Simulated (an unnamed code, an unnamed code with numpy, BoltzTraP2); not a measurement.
**What limits the mobility in Cs2Se**

Wanted: Fröhlich constants, polaron energies and a first estimate of mobilities in Cs2Se. The cell was relaxed beforehand at this level; its volume lies 25.5 % under that of the starting entry.

Main program and level: unnamed code; DFT LDA, scalar-relativistic, plane waves, PAW.

## Step 1: Starting point

It takes space group P-3m1 (No. 164, trigonal). The conventional cell has a = 5.347 Å, b = 5.347 Å, c = 5.231 Å, α = 90.00°, β = 90.00°, γ = 120.00°. Cs has 3 Se at 3.43 Å and 3 Cs at 3.82 Å nearest. Nearest to Se lie 6 Cs at 3.43 Å. Farther neighbours and most contacts between anions are not listed.

## Step 2: Tight relaxation

The runs that follow take small differences, which need a base closer to rest than an ordinary relaxation gives.

input.yaml reads:

```yaml
crystal:
  lattice:
    - [5.3466344816, -2.804e-07, 0.0]
    - [-2.673316998, 4.630321426, 0.0]
    - [0.0, 0.0, 5.2306246747]
  atoms:
    - { symbol: Cs, position: [0.6666666667, 0.3333333333, 0.7154329022] }
    - { symbol: Cs, position: [0.3333333333, 0.6666666667, 0.2845670978] }
    - { symbol: Se, position: [0.0, 0.0, 0.0] }
kpoints:
  mp_grid: { grid: [6, 6, 6] }
hamiltonian:
  xc: lda
scf:
  occupations: { method: fixed }
output:
  forces: true
  stress: true
  eigenvalues: true
relax:
  adjacent_minimum: "off"
  f_tol: 0.001
  max_steps: 60
  cell: { stress_tol: 0.01 }
```

The run is started by

```
$ dft run input.yaml --threads 2 --pin off --max-ram 5120MiB --backend cpu --events-out ev --progress --plain --runs-dir out
```

Numbers of over 12 decimals in the logs are rounded to 6 here.

The program printed:

```text
Engine: dft, aarch64-unknown-linux-gnu
Pseudopotentials: kind: paw
Pseudopotential: Cs, paw, valence charge 9, recommended cutoff 420 eV (normal), Cs.paw
Pseudopotential: Se, paw, valence charge 16, recommended cutoff 420 eV (normal), Se.paw
Functional definition: SPW92
  exchange = slater_x
  correlation = pw_c
Crystal: 3 atoms, lattice volume = 129.493 Å³
Basis set: ecut = 420 eV, 2543 PW (Γ)
[...]
F+E_penalty+E_count = -16396.07124550 eV   max|allowed force component| = 4.229e-4 eV/Å   (the final SCF, on the basis selected at the relaxed cell)
  cell:  # Å, volume = 129.4927 Å³
    - [5.346634, -2.803806451916535e-7, 0.0]
    - [-2.673317, 4.630321, 0.0]
    - [0.0, 0.0, 5.2306246747]
  atoms:
    - { symbol: Cs, position: [0.666667, 0.333333, 0.715433] }
    - { symbol: Cs, position: [0.333333, 0.666667, 0.2845670978] }
    - { symbol: Se, position: [0.0, 0.0, 0.0] }
[key lines of the parts left out:]
SCF converged after 7 iterations
Free energy (F): -16396.071245 eV
Fermi energy:    5.029924 eV
P = ⅓ Tr σ = -0.0056 GPa (-0.056 kbar)
```

Wall time 6.6 s (2 threads of Arm Neoverse V1, shared host); peak memory 0.41 GiB; 13 s of CPU time.

Little changed from the start: no atom moved by 0.005 Å and no cell edge by 0.1 %.

This step gave:

- free energy: -16396.0712 eV
- pressure: -0.005631 GPa
- energy per atom: -5465.3571 eV
- volume per atom: 43.16 Å³
- VBM k: 0.3333, 0.3333, 0
- CBM k: 0, 0, 0
- gap on the ground-state mesh: 1.634 eV
- direct gap on the ground-state mesh: 2.030 eV

## Step 3: Curvature at the band edges

Central differences along 13 directions give the curvature at each extremum. Two step lengths are used, which the caption names.

input.yaml, the sections that differ from step 2:

```yaml
scf:
  occupations: { method: gaussian, width: 0.01 }
  n_extra_bands: 9
output:
  eigenvalues: true
  eigenstates:
    kpoints:
      - [0.0, 0.0, 0.0]
      - [0.006807546, -0.003403773, 0.0]
      - [0.0, 0.005895508, 0.0]
      - [0.0, 0.0, 0.006659838]
      - [0.004813662, 0.001761923, 0.0]
      - [0.004813663, -0.006575585, 0.0]
      - [0.004813662, -0.002406831, 0.004709217]
      - [0.004813662, -0.002406831, -0.004709217]
      [... 204 more points cut here ...]
checkpoint:
  read: start.run
  write: ck
  compress: false
  write_wavefunctions: false
  write_every: 100000
# crystal, kpoints, hamiltonian: as in step 2
# relax: removed
```

The program printed:

```text
[...]
Crystal: 3 atoms, lattice volume = 129.493 Å³
Basis set: ecut = 420 eV, 2543 PW (Γ)
Bands: 26, of which v1, the nominal top of the filled ones, is band 17 counted from 1 (16 counted from 0)
Symmetry: 12 space group operations
[...]
k-points: 34 of 216
[...]
--- Band table (eV; the first three rows and the last of 34) ---
  k-point 0: bands = [... 13 lower, -2.9135, 4.4593, 4.5147, 4.5147, 6.6640, 8.2657, 9.3550, 9.3550, ... 5 higher]
  k-point 1: bands = [... 13 lower, -2.9647, 4.2999, 4.4567, 4.4567, 7.1099, 8.4471, 8.9287, 8.9287, ... 5 higher]
  k-point 2: bands = [... 13 lower, -3.0691, 4.0446, 4.3506, 4.3506, 8.1564, 8.2529, 8.2529, 9.0897, ... 5 higher]
  k-point 33: bands = [... 13 lower, -2.6606, 4.5069, 4.5117, 4.5117, 9.2812, 9.2812, 9.7083, 10.0271, ... 5 higher]
[key lines of the parts left out:]
SCF converged after 3 iterations
Free energy (F): -16396.071245 eV
Fermi energy:    5.846982 eV
```

Elapsed: 14 s, on 2 threads; peak memory 0.57 GiB.

This step gave:

```
gap                             : 1.634 eV
least direct gap at the extrema : 2.030 eV
```

Principal masses from central differences at 0.008 and 0.03 1/Å; none where several bands meet, where no mass tensor could be fitted or where the gap at the point is too small for a parabola. Band extrema:

```csv
band,point,k1,k2,k3,valleys in the zone,degeneracy,E - E_VBM (eV),direct gap there (eV),m1 (m_e),m2 (m_e),m3 (m_e),DOS mass of one valley (m_e),conductivity mass (m_e),non-parabolicity (1/eV)
conduction,Γ,0,0,0,1,1,1.634,2.149,0.25,0.25,0.315,0.27,0.269,-
conduction,M,0,-0.5,0,3,1,2.006,2.03,0.332,0.719,1.41,0.695,0.587,-
valence,K,0.3333,0.3333,0,2,1,0,2.715,0.811,3.59,3.59,2.19,1.68,-
valence,M,0,-0.5,0,3,1,-0.0246,2.03,-,-,-,-,-,-
```

The refined gap is 1.634 eV, within a few meV of the value on the ground-state mesh. Spin–orbit coupling is left out, and with these heavy atoms it can move the edges and change the masses.

## Step 4: Deformation potentials

Levels of different cells share no zero. Differences between bands need none; single edges are taken against the potential at the nuclei and a deep semicore band.

This step: DFT LDA, scalar-relativistic, plane waves, PAW (unnamed code with numpy post-processing).

Numbers from this step:

- modulus for uniform scaling (Voigt): 14.2 GPa
- conduction volume potential: -3.521 eV, from the deepest semicore band
- valence volume potential: 0.227 eV, from the deepest semicore band
- longitudinal constants: 31.9, 31.9, 7.7 GPa, along x, y and z of the run's Cartesian frame, ions relaxed
- effective acoustic potentials: 3.5, 1.26 eV, electrons and holes, as the scattering model takes them: the volume part, with a shear part where a uniaxial potential or b and d were obtained; below cubic symmetry the r.m.s. over the strain directions that were run, each counted once
- bulk modulus: 7.7 GPa
- volume deformation potential of the gap: -3.749 eV, dE_gap/dlnV
- pressure coefficient of the gap: 271.1 meV/GPa

Central differences at +-0.005; hydro per unit volume strain; mean over a degenerate set; potential at the nuclei: smooth potential under a Gaussian of 0.2 Å, mean over atoms; neither reference gives absolute potentials. Deformation, by row:

```csv
strain,band,point,kx (Å⁻¹),ky (Å⁻¹),kz (Å⁻¹),"dE/d(strain), from the electrostatic potential at the nuclei (eV)",the same from the deepest semicore band (eV),lowest branch less the mean (eV),highest branch less the mean (eV)
hydro,conduction,Γ,0,0,0,-2.74,-3.521,-,-
hydro,conduction,M,-0.588,0.339,0,2.645,1.863,-,-
hydro,valence,K,-0.783,0,0,1.009,0.227,-,-
xx,conduction,Γ,0,0,0,-2.5,-3.557,-,-
xx,conduction,M,-0.588,0.339,0,2.673,1.615,-,-
xx,conduction,M,0,-0.678,0,3.577,2.52,-,-
xx,valence,K,-0.783,0,0,2.117,1.06,-,-
zz,conduction,Γ,0,0,0,-3.226,-3.443,-,-
zz,conduction,M,-0.588,0.339,0,1.98,1.763,-,-
zz,valence,K,-0.783,0,0,-1.216,-1.433,-,-
```

One per cent more volume, by uniform scaling, moves the gap of 1.63 eV by -37 meV.

## Step 5: Linear response at Γ

Polar scattering is set by the two dielectric constants and the longitudinal optical modes, which linear response at the zone centre gives.

This step: DFT LDA, scalar-relativistic, plane waves, PAW (unnamed code).

input.yaml, the sections that differ from step 3:

```yaml
scf:
  occupations: { method: fixed }
output:
  eigenvalues: true
phonons:
  method: dfpt
  dielectric: true
  rigid_motions: translations
# crystal, kpoints, hamiltonian: as in step 3
# checkpoint: removed
```

The program printed:

```text
[...]
Crystal: 3 atoms, lattice volume = 129.493 Å³
Basis set: ecut = 420 eV, 2543 PW (Γ), exchange–correlation on 72×72×72 points (8 copies of the dense FFT grid, shifted against one another)
Bands: 21, of which v1, the nominal top of the filled ones, is band 17 counted from 1 (16 counted from 0)
[... 1 set-up line as in the run before ...]
k-points: 68 of 216 (irreducible under 2 space group operations, time reversal used)
[...]
optical modes at Γ + LO–TO along q̂ = [1.0000, 0.0000, 0.0000]:
      ω (cm⁻¹)  modes    IR ((D/Å)²/amu)
[...]
optical modes at Γ + LO–TO along q̂ = [0.0000, 1.0000, 0.0000]:
      ω (cm⁻¹)  modes    IR ((D/Å)²/amu)
[...]
optical modes at Γ + LO–TO along q̂ = [0.0000, 0.0000, 1.0000]:
      ω (cm⁻¹)  modes    IR ((D/Å)²/amu)
         64.83      1             0.0000
         70.41      2             0.0000
         99.34      2             4.7727
        104.69      1             1.5557
[key lines of the parts left out:]
SCF converged after 9 iterations
Free energy (F): -16396.071246 eV
Fermi energy:    5.029924 eV
```

The job ended after 2.1 min (2 threads; peak memory 1.1 GiB).

Numbers from this step:

```yaml
point_group: -3m
```

ε∞:

```
4.48 0.00 0.00
0.00 4.48 0.00
0.00 0.00 4.05
```

ε₀ (ions relaxed, fixed cell):

```
8.46 0.00 0.00
0.00 8.46 0.00
0.00 0.00 9.58
```

Born charge (rows field, columns displacement) (e), principal values of the symmetric part by kind of site:

```csv
atom,atoms with these values,low,middle,high,mean
Cs1,2,1.01,1.25,1.25,1.17
Se3,1,-2.51,-2.51,-2.03,-2.35
```

In full for Cs1:

```
1.25 0.00 0.00
0.00 1.25 0.00
0.00 0.00 1.01
```

Transverse modes. Lines of the infrared spectrum (strongest = 100):

```csv
position (cm⁻¹),label,"IR intensity ((D/A)^2/amu), degenerate modes summed, relative"
65,A1g,0.0
68,A2u,33
70,Eg,0.0
99,Eu,100
```

No LO-TO term; unit eigenvectors of the mass-weighted matrix. The modes at Γ (shares of kinetic energy by element, %):

```csv
mode,frequency (cm⁻¹),symmetry,Cs %,Se %
1,0.0,-,77,23
2,0.0,-,77,23
3,0.0,-,77,23
4,64.8,A1g,100,0
5,68.0,A2u,23,77
6,70.4,Eg,100,0
7,70.4,Eg,100,0
8,99.3,Eu,23,77
9,99.3,Eu,23,77
```

Displacements in mode 4 (64.8 cm⁻¹), the largest set to 1:
```
Cs1  0.00  0.00 -1.00
Cs2  0.00  0.00  1.00
Se3  0.00  0.00  0.00
```

Displacements in mode 7 (70.4 cm⁻¹), the largest set to 1:
```
Cs1  0.00  1.00  0.00
Cs2  0.00 -1.00  0.00
Se3  0.00  0.00  0.00
```

The ions raise the dielectric constant from 4.33 to 8.83, as means over the axes. At Γ itself the modes leave out the LO-TO term; with it the longitudinal polar modes lie above their transverse partners.

## Step 6: Polaron and mobility models

The masses and dielectric data now enter closed formulas: Feynman's polaron for polar coupling, and, with the potentials and the stiffness, relaxation times for acoustic, polar and impurity scattering.

This step: DFT LDA, scalar-relativistic, plane waves, PAW (unnamed code with numpy post-processing).

Numbers from this step:

```
electron hydrogenic level : 46.8 meV, effective-mass donor or acceptor, conductivity mass and static constant
electron bohr radius      : 17.4 Å
```

Parabolic valleys; elastic rates added, polar scattering with in-scattering (Rode's ladder). Electrons at 300 K, model:

```csv
n = N_ionised (cm^-3),mobility (cm²/Vs),|S| (uV/K),conductivity (S/cm),power factor (uW/cm K²)
1.00e15,88.9,937,0.0142,0.0125
1.00e16,88.4,739,0.142,0.0774
1.00e17,86,544,1.38,0.408
1.00e18,80.6,354,12.9,1.61
1.00e19,80.9,171,130,3.77
1.00e20,87,50,1390,3.46
```

Isotropic Froehlich model, one effective LO mode; binding, v, w, mass and radius near 0 K, while the mobility takes v and w at 300 K. Polarons, by row:

```csv
carrier,Froehlich alpha,alpha hw (meV),Feynman binding energy (meV),v,w,model mass v²/w² (band masses),radius (Å),Hellwarth mobility at 300 K (cm²/Vs)
electron,1.8,28.2,29,3.17,2.7,1.38,55.9,67.3
hole,5.13,80.2,88.1,4.1,2.04,4.02,10.4,2.06
```

300 K, model. Table of mobility, electron, mobility by carriers:

```csv
carriers (cm^-3),"mobility, electron, mobility (cm²/Vs)"
1.0e15,88.9
1.0e16,88.4
1.0e17,86
1.0e18,80.6
1.0e19,80.9
1.0e20,87
```

Models at n = N_ionised = 1e16 cm^-3; no intervalley or optical deformation scattering. The electron mobility by temperature; values in cm²/Vs:

```csv
temperature (K),Hellwarth polaron,acoustic,polar optical,impurity,total
100,166,16300,366,10300,316
150,108,8890,178,16100,167
200,86.2,5770,127,22500,122
300,67.3,3140,92.3,36600,88.4
400,57.9,2040,77.7,52000,73.6
500,52,1460,68.9,68700,64.5
700,44.5,882,58.1,1.0e5,53.1
```

Models at n = N_ionised = 1e16 cm^-3; no intervalley or optical deformation scattering. Table of hole mobility, Hellwarth polaron by temperature:

```csv
temperature (K),"hole mobility, Hellwarth polaron (cm²/Vs)"
100,3.66
150,2.6
200,2.29
300,2.06
400,1.94
500,1.85
700,1.72
```

Formulas: α = (e²/4πε₀ħ)(1/ε∞ − 1/ε₀)√(m/2ħω) with the density-of-states mass of one valley; Feynman's variational v and w at temperature (Ōsaka), with Hellwarth's mobility on the conductivity mass; acoustic rate ∝ D² kT g(E)/C; Brooks–Herring impurities; elastic rates added at each energy, and the polar term solved with its in-scattering on Rode's ladder of energies E ± ħω; hydrogenic level 13.6 eV · m/ε₀² on the conductivity mass. The relaxation-time rows were computed again from the same inputs, since a first pass had left out the in-scattering and read low.

The models took:

| Quantity | Value |
| --- | --- |
| masses from | DFT LDA, scalar-relativistic, plane waves, PAW  |
| coupling from | DFT LDA, scalar-relativistic, plane waves, PAW  |
| ε∞ | 4.333  |
| ε static | 8.834  |
| LO energy | 15.61 meV, effective (Hellwarth-Biaggio B) |
| longitudinal modulus | 23.8 GPa |
| potential reference | deepest semicore band  |
| electron DOS mass | 0.27 m_e, one valley and band |
| electron conductivity mass | 0.269 m_e |
| electron valleys or bands | 1  |
| electron deformation potential | 3.5 eV (0.5 at least) |
| hole DOS mass | 2.19 m_e, one valley and band |
| hole conductivity mass | 1.68 m_e |
| hole valleys or bands | 2  |

## Step 7: Outcome

| Item | Value |
| --- | --- |
| electron polaron | α = 1.8, binding 29 meV, Hellwarth mobility (polar modes) 67.3 cm²/Vs at 300 K |
| hole polaron | α = 5.13, binding 88.1 meV, Hellwarth mobility (polar modes) 2.06 cm²/Vs at 300 K |
| electron mobility, model, 300 K, 1e17 cm⁻³ | 86 cm²/Vs |
| electron hydrogenic level | 46.8 meV, effective-mass donor or acceptor, conductivity mass and static constant |
| electron bohr radius | 17.4 Å |

The relaxation-time mobilities include in-scattering, computed again from the inputs after a first pass without it. Both carriers couple with intermediate strength, and form large polarons of raised mass. No relaxation-time mobility is given for the hole: its polar coupling is too strong for a scattering picture. The continuum model cannot tell whether a carrier traps itself on a few atoms, as holes do in many halides and oxides. Two models stand side by side: the polaron model dresses the carrier and counts polar modes alone, while the relaxation-time model keeps the bare mass and adds acoustic and impurity scattering, so their mobilities need not agree. Hellwarth's formula also reads low where kT is well under the phonon energy, by about 3kT/2ħω. For electrons at 300 K and 1e16 cm⁻³ the polar optical scattering limits the model's mobility. The pressure coefficient in the table follows from the strain along each axis, since pressure strains this cell unevenly. The masses differ strongly by direction, which one averaged mobility hides. These are closed-form models on parabolic, isotropic bands, good for trends. They leave out intervalley, optical deformation and piezoelectric scattering, so where polar coupling is weak the mobilities can be several times too high, for holes up to ten times. Semilocal functionals usually give gaps that are too small, and light masses that are too light along with them. Spin–orbit coupling is left out, which can shift and split bands of the heavier elements. If the crystal is layered, the relaxed spacing and all that follows from it lack the dispersion forces that bind the layers. Below cubic symmetry pressure strains the axes unequally, so the pressure coefficient is built from the potentials along the axes and differs from −a/B.

[Launcher and loader lines and one remark on files are left out of these logs.]

[Logs are printed without paths, hosts, clocks, repeated set-up lines and the standing remarks that a program may print on its own settings, such as how far it seeks lower states.]

[Hosts, paths, dates, database ids (printed as entryN), source tags and the programs' standing remarks are cut or masked in the printed files.]
